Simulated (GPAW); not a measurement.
## Magnetic state of CrB2 from several starts

Wanted: the moments of CrB2 and the energy of each order that was tried.

Method: PBE; plane waves with GPAW's PAW setups, scalar-relativistic, in GPAW 26.7.0.

This is a report of a sequence of runs, with most program output left out.

### Step 1. The structure

Symmetry: P6/mmm, No. 191, hexagonal system. Conventional cell: a = 2.970 Å, b = 2.970 Å, c = 3.070 Å, α = 90.00°, β = 90.00°, γ = 120.00°. Nearest to Cr lie 12 B at 2.30 Å. B has 3 B at 1.71 Å and 6 Cr at 2.30 Å nearest. Farther neighbours are not listed.

As a file:

```cif
data_structure
_symmetry_space_group_name_H-M 'P 1'
_symmetry_Int_Tables_number 1
_cell_length_a 2.9700
_cell_length_b 2.9700
_cell_length_c 3.0700
_cell_angle_alpha 90.000
_cell_angle_beta 90.000
_cell_angle_gamma 120.000
_cell_volume 23.45
loop_
_atom_site_label
_atom_site_type_symbol
_atom_site_fract_x
_atom_site_fract_y
_atom_site_fract_z
_atom_site_occupancy
Cr1 Cr 0.00000 0.00000 0.00000 1
B2 B 0.33333 0.66667 0.50000 1
B3 B 0.66667 0.33333 0.50000 1
```

### Step 2. Run 1 (ferro +)

The parallel start comes first: it fits the smallest cell, keeps the most symmetry and shows whether parallel moments form.

Contents of order1.py:

```python
import json
import numpy as np
from ase import Atoms
from ase.parallel import paropen, parprint
from gpaw import GPAW

atoms = Atoms(['Cr', 'B', 'B'],
    cell=[[2.97, 0.0, 0.0],
         [-1.485, 2.57209545, 0.0],
         [0.0, 0.0, 3.07]],
    scaled_positions=[[0.0, 0.0, 0.0],
         [0.33333333, 0.66666667, 0.5],
         [0.66666667, 0.33333333, 0.5]],
    pbc=True,
    magmoms=[2.5, 0.0, 0.0])
atoms.calc = GPAW(mode={'name': 'pw', 'ecut': 700},
    xc='PBE',
    kpts={'size': (12, 12, 12), 'gamma': True},
    occupations={'name': 'fermi-dirac', 'width': 0.05},
    convergence={'density': 1e-05, 'energy': 1e-05},
    maxiter=200,
    symmetry={'tolerance': 1e-4},
    txt='order1.txt')
e = atoms.get_potential_energy(force_consistent=True)
res = {'free_energy': e, 'energy_sigma0': atoms.get_potential_energy(), 'fermi_energy': atoms.calc.get_fermi_level()}
res['moments'] = atoms.get_magnetic_moments().tolist()
res['total'] = atoms.get_magnetic_moment()
parprint('site moments (muB):', np.round(res['moments'], 3))
parprint(f"total moment: {res['total']:.3f} muB")
parprint(f'free energy: {e:.6f} eV')
atoms.calc.write('order1.gpw')
with paropen('results.json', 'w') as f:
    json.dump(res, f)
```

Run with:

```console
$ OMP_NUM_THREADS=1 mpirun -n 4 gpaw python order1.py > order1.log
```

It took 38 s on 4 MPI ranks of AMD EPYC 7R43, shared host; peak memory 0.75 GiB.

Spin moment in the augmentation sphere by atom:

```
atom  spin moment in the augmentation sphere (μB)
 Cr1                                         1.34
  B2                                        -0.01
  B3                                        -0.01
```

This step gave:

```
magnetization : 1.362 μB
final state   : ferromagnetic
```

After 14 cycles the largest moment stands at 1.34 μB.

### Step 3. Start 2: antiferro q=(0,1/2,0) +-

Reversing part of the moments tests the sign of the couplings between them.

This order needs a doubled cell of 6 atoms. Its mesh is chosen so that both cells sample the same points.

Contents of order2.py:

```python
import json
import numpy as np
from ase import Atoms
from ase.parallel import paropen, parprint
from gpaw import GPAW

atoms = Atoms(['Cr', 'Cr', 'B', 'B', 'B', 'B'],
    cell=[[2.97, 0.0, 0.0],
         [-2.97, 5.1441909, 0.0],
         [0.0, 0.0, 3.07]],
    scaled_positions=[[0.0, 0.0, 0.0],
         [0.0, 0.5, 0.0],
         [0.33333333, 0.33333333, 0.5],
         [0.33333333, 0.83333333, 0.5],
         [0.66666667, 0.16666667, 0.5],
         [0.66666667, 0.66666667, 0.5]],
    pbc=True,
    magmoms=[2.5, -2.5, 0.0, 0.0, 0.0, 0.0])
atoms.calc = GPAW(mode={'name': 'pw', 'ecut': 700},
    xc='PBE',
    kpts={'size': (12, 6, 12), 'gamma': True},
    occupations={'name': 'fermi-dirac', 'width': 0.05},
    convergence={'density': 1e-05, 'energy': 1e-05},
    maxiter=200,
    symmetry={'tolerance': 1e-4},
    txt='order2.txt')
e = atoms.get_potential_energy(force_consistent=True)
res = {'free_energy': e, 'energy_sigma0': atoms.get_potential_energy(), 'fermi_energy': atoms.calc.get_fermi_level()}
res['moments'] = atoms.get_magnetic_moments().tolist()
res['total'] = atoms.get_magnetic_moment()
parprint('site moments (muB):', np.round(res['moments'], 3))
parprint(f"total moment: {res['total']:.3f} muB")
parprint(f'free energy: {e:.6f} eV')
atoms.calc.write('order2.gpw')
with paropen('results.json', 'w') as f:
    json.dump(res, f)
```

Run with:

```console
$ OMP_NUM_THREADS=1 mpirun -n 4 gpaw python order2.py > order2.log
```

It took 2.1 min on 4 MPI ranks; peak memory 1.2 GiB; 8.4 min of CPU time.

Spin moment in the augmentation sphere by atom:

```
atom  spin moment in the augmentation sphere (μB)
 Cr1                                         1.37
 Cr2                                        -1.37
  B3                                         0.00
  B4                                         0.00
  B5                                         0.00
  B6                                         0.00
```

Numbers from this step:

```
magnetization : 0 μB
final state   : antiferromagnetic
```

It lies 43.0 meV a seeded atom under the first start, and its largest moment is 1.37 μB against 1.34 μB.

### Step 4. Run 3 (antiferro q=(0,0,1/2) +-)

An opposed order shows whether the pairs that it reverses prefer unlike signs.

The cell is doubled to 6 atoms to hold this order. Its mesh is chosen so that both cells sample the same points.

Contents of order3.py:

```python
import json
import numpy as np
from ase import Atoms
from ase.parallel import paropen, parprint
from gpaw import GPAW

atoms = Atoms(['Cr', 'Cr', 'B', 'B', 'B', 'B'],
    cell=[[2.97, 0.0, 0.0],
         [-1.485, 2.57209545, 0.0],
         [0.0, 0.0, 6.14]],
    scaled_positions=[[0.0, 0.0, 0.0],
         [0.0, 0.0, 0.5],
         [0.33333333, 0.66666667, 0.25],
         [0.33333333, 0.66666667, 0.75],
         [0.66666667, 0.33333333, 0.25],
         [0.66666667, 0.33333333, 0.75]],
    pbc=True,
    magmoms=[2.5, -2.5, 0.0, 0.0, 0.0, 0.0])
atoms.calc = GPAW(mode={'name': 'pw', 'ecut': 700},
    xc='PBE',
    kpts={'size': (12, 12, 6), 'gamma': True},
    occupations={'name': 'fermi-dirac', 'width': 0.05},
    convergence={'density': 1e-05, 'energy': 1e-05},
    maxiter=200,
    symmetry={'tolerance': 1e-4},
    txt='order3.txt')
e = atoms.get_potential_energy(force_consistent=True)
res = {'free_energy': e, 'energy_sigma0': atoms.get_potential_energy(), 'fermi_energy': atoms.calc.get_fermi_level()}
res['moments'] = atoms.get_magnetic_moments().tolist()
res['total'] = atoms.get_magnetic_moment()
parprint('site moments (muB):', np.round(res['moments'], 3))
parprint(f"total moment: {res['total']:.3f} muB")
parprint(f'free energy: {e:.6f} eV')
atoms.calc.write('order3.gpw')
with paropen('results.json', 'w') as f:
    json.dump(res, f)
```

Run with:

```console
$ OMP_NUM_THREADS=1 mpirun -n 4 gpaw python order3.py > order3.log
```

Run time: 78 s. Hardware: 4 MPI ranks; peak memory 0.93 GiB.

Spin moment in the augmentation sphere by atom:

```
atom  spin moment in the augmentation sphere (μB)
 Cr1                                         1.52
 Cr2                                        -1.51
  B3                                         0.00
  B4                                         0.00
  B5                                         0.00
  B6                                         0.00
```

Numbers from this step:

| Item | Value |
| --- | --- |
| magnetization | 0 μB |
| final state | antiferromagnetic |

It lies 25.2 meV a seeded atom over the first start, and its largest moment is 1.52 μB against 1.34 μB.

### Step 5. Start 4: antiferro q=(0,1/2,1/2) +-

This order needs a doubled cell of 6 atoms. Its mesh is chosen so that both cells sample the same points.

Contents of order4.py:

```python
import json
import numpy as np
from ase import Atoms
from ase.parallel import paropen, parprint
from gpaw import GPAW

atoms = Atoms(['Cr', 'Cr', 'B', 'B', 'B', 'B'],
    cell=[[2.97, 0.0, 0.0],
         [-2.97, 5.1441909, 0.0],
         [-1.485, 2.57209545, 3.07]],
    scaled_positions=[[0.0, 0.0, 0.0],
         [0.0, 0.5, 0.0],
         [0.33333333, 0.08333333, 0.5],
         [0.33333333, 0.58333333, 0.5],
         [0.66666667, 0.91666667, 0.5],
         [0.66666667, 0.41666667, 0.5]],
    pbc=True,
    magmoms=[2.5, -2.5, 0.0, 0.0, 0.0, 0.0])
atoms.calc = GPAW(mode={'name': 'pw', 'ecut': 700},
    xc='PBE',
    kpts={'size': (12, 6, 12), 'gamma': True},
    occupations={'name': 'fermi-dirac', 'width': 0.05},
    convergence={'density': 1e-05, 'energy': 1e-05},
    maxiter=200,
    symmetry={'tolerance': 1e-4},
    txt='order4.txt')
e = atoms.get_potential_energy(force_consistent=True)
res = {'free_energy': e, 'energy_sigma0': atoms.get_potential_energy(), 'fermi_energy': atoms.calc.get_fermi_level()}
res['moments'] = atoms.get_magnetic_moments().tolist()
res['total'] = atoms.get_magnetic_moment()
parprint('site moments (muB):', np.round(res['moments'], 3))
parprint(f"total moment: {res['total']:.3f} muB")
parprint(f'free energy: {e:.6f} eV')
atoms.calc.write('order4.gpw')
with paropen('results.json', 'w') as f:
    json.dump(res, f)
```

Run with:

```console
$ OMP_NUM_THREADS=1 mpirun -n 4 gpaw python order4.py > order4.log
```

Elapsed: 4.5 min, on 4 MPI ranks; peak memory 1.4 GiB.

Numbers from this step:

* magnetization: 0 μB
* final state: antiferromagnetic
* largest moment: 1.502 μB

It lies 5.92 meV a seeded atom over the first start, and its largest moment is 1.50 μB against 1.34 μB.

### Step 6. Start 5: no spin polarisation

A run without seeds gives the energy of the state without moments.

Contents of nospin.py:

```python
import json
import numpy as np
from ase import Atoms
from ase.parallel import paropen, parprint
from gpaw import GPAW

atoms = Atoms(['Cr', 'B', 'B'],
    cell=[[2.97, 0.0, 0.0],
         [-1.485, 2.57209545, 0.0],
         [0.0, 0.0, 3.07]],
    scaled_positions=[[0.0, 0.0, 0.0],
         [0.33333333, 0.66666667, 0.5],
         [0.66666667, 0.33333333, 0.5]],
    pbc=True)
atoms.calc = GPAW(mode={'name': 'pw', 'ecut': 700},
    xc='PBE',
    kpts={'size': (12, 12, 12), 'gamma': True},
    occupations={'name': 'fermi-dirac', 'width': 0.05},
    convergence={'density': 1e-05, 'energy': 1e-05},
    maxiter=200,
    symmetry={'tolerance': 1e-4},
    txt='nospin.txt')
e = atoms.get_potential_energy(force_consistent=True)
res = {'free_energy': e, 'energy_sigma0': atoms.get_potential_energy(), 'fermi_energy': atoms.calc.get_fermi_level()}
parprint(f'free energy: {e:.6f} eV')
atoms.calc.write('nospin.gpw')
with paropen('results.json', 'w') as f:
    json.dump(res, f)
```

Run with:

```console
$ OMP_NUM_THREADS=1 mpirun -n 4 gpaw python nospin.py > nospin.log
```

It took 15 s on 4 MPI ranks; peak memory 0.7 GiB.

This step gave:

* final state: non-magnetic (no spin polarisation)

It lies 90.4 meV a seeded atom over the first start.

### Step 7. Ranking

These are free energies at a smearing of 0.05 eV, so its entropy term is in the differences. They are divided by the number of seeded atoms, so that cells of unlike size compare. Wavevectors q in the names are fractions of the reciprocal vectors of the first run's cell.

Orders:

```
                     start        final state  typed order kept  energy over the lowest (meV a seeded atom)  largest site moment (μB)  net moment (μB a primitive cell)  mesh matched  CPU time (s)
                   ferro +      ferromagnetic               yes                                       43.01                     1.344                             1.362           yes         151.4
  antiferro q=(0,1/2,0) +-  antiferromagnetic               yes                                           0                     1.369                                 0           yes         501.4
  antiferro q=(0,0,1/2) +-  antiferromagnetic               yes                                       68.23                     1.515                                 0           yes         307.3
antiferro q=(0,1/2,1/2) +-  antiferromagnetic               yes                                       48.93                     1.502                                 0           yes          1070
      no spin polarisation       non-magnetic                 -                                       133.5                         0                                 0           yes         57.75
```

### Step 8. Outcome

| Property | Result |
| --- | --- |
| lowest state found | antiferromagnetic (typed antiferro q=(0,1/2,0) +-) |
| largest site moment | 1.37 μB |
| next state | ferromagnetic, 43.0 meV a seeded atom higher |
| energy gained by spin polarisation | 133 meV a seeded atom |

What this shows: The lowest state found is antiferromagnetic, reached from the start antiferro q=(0,1/2,0) +-, with moments up to 1.37 μB. The next state costs 43 meV a seeded atom. This is the lowest of 5 finished starts, no proof of the ground state.

[Logs and program files are shortened in this print: banners, set-up blocks, solver, clock and traceback lines can be left out without a mark of their own.]

[Logs are printed without paths, hosts, clocks, repeated set-up lines and the standing remarks that a program may print on its own settings, such as how far it seeks lower states.]

[Hosts, paths, dates, database ids (printed as entryN), source tags and the programs' standing remarks are cut or masked in the printed files.]

[Where a cell is said to come from a database of computed structures, the database is the Materials Project.]
